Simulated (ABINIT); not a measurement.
A series of runs on GeS (Pnma).

```xyz
8
Lattice="10.4810 0.0000 0.0000 0.0000 3.6460 0.0000 0.0000 0.0000 4.2990" Properties=species:S:1:pos:R:3 pbc="T T T"
Ge    1.2797    0.9115    0.5490
Ge    3.9608    2.7345    2.6985
Ge    6.5202    0.9115    1.6005
Ge    9.2013    2.7345    3.7500
S     8.9036    0.9115    2.1594
S     6.8179    2.7345    0.0099
S     3.6631    0.9115    4.2891
S     1.5774    2.7345    2.1396
```

The cell and positions come from the Crystallography Open Database and are kept as given unless a step says otherwise.

Binding of the lowest exciton below the direct gap on several meshes. The term is the screened Coulomb energy of one cell of the mesh. Program: ABINIT 10.8.3.

| run | mesh cell's Coulomb term (eV) | binding (eV) |
| --- | --- | --- |
| 4×10×10 | 0.08563 | 0.089 |
| 4×8×6 | 0.1094 | 0.098 |
| 4×6×6 | 0.1204 | 0.097 |
| 2×6×4 | 0.1736 | 0.157 |
| 2×4×4 | 0.1987 | 0.165 |
| 1×4×4 | 0.2504 | 0.203 |

**Question.** Fit the values against the mesh cell's Coulomb term by a straight line and predict the withheld run, 4×10×8 (mesh cell's Coulomb term = 0.09224). How good is the prediction?

Least squares: the means are x = 0.1563 and y = 0.135 eV; Σ(x − x̄)(y − ȳ) = 0.01445 and Σ(x − x̄)² = 0.01944, so the slope is 0.7434.

binding: 0.018 +0.7434 x eV, with an r.m.s. residual of 0.007 eV. It predicts 0.087 eV; the run gave 0.092 eV, a miss of +0.005 eV, 4 % of the range of the series. The prediction is good.

The binding follows the mesh's own term while the mesh is too coarse to resolve the exciton, and levels off only beyond that, so no converged binding can be read from this line.

Limits: not at the basis limit; no spin-orbit coupling; coarse k mesh.

Wall times in the study that this comes from, which may hold more runs than are used here (ABINIT, PBE, GeS, 8 atoms, cutoff 56 Ha), all on 8 MPI ranks of Arm Neoverse V2, shared host:

| run | k-mesh | bands | empty bands | screening cutoff | runs | wall time |
| --- | --- | --- | --- | --- | --- | --- |
| SCF | 2×4×4 | – | – | – | 1 | 4.5 min |
| states at fixed density | 1×4×4 to 4×10×10 | 70 to 250 | – | – | 7 | 2.1 to 9.3 min each |
| BSE | 1×4×4 to 4×10×10 | 57 | 1 | 3 Ha | 7 | 11 s to 2.3 min each |

Each time is that of one step. Some steps read the files of earlier runs, which need not all be listed here.

[Paths, hosts, dates, memory and timing lines, banners, echoed tables and standing remarks are left out of the program output.]

[Logs are printed without paths, hosts, clocks, repeated set-up lines and the standing remarks that a program may print on its own settings, such as how far it seeks lower states.]

[Runs of the session that timed out or met a known fault of the program may be left out.]

[Hosts, paths, dates, database ids (printed as entryN), source tags and the programs' standing remarks are cut or masked in the printed files.]

[G0W0 gaps are taken among the corrected bands and points alone; a level outside them can change the order at an edge.]

[Where the unnamed code stands beside ABINIT at settings called matched, ABINIT's density can come from a denser mesh and the files from another edition; pairs whose starting gaps differed by over 0.03 eV were left out, so agreement reads better than it is.]
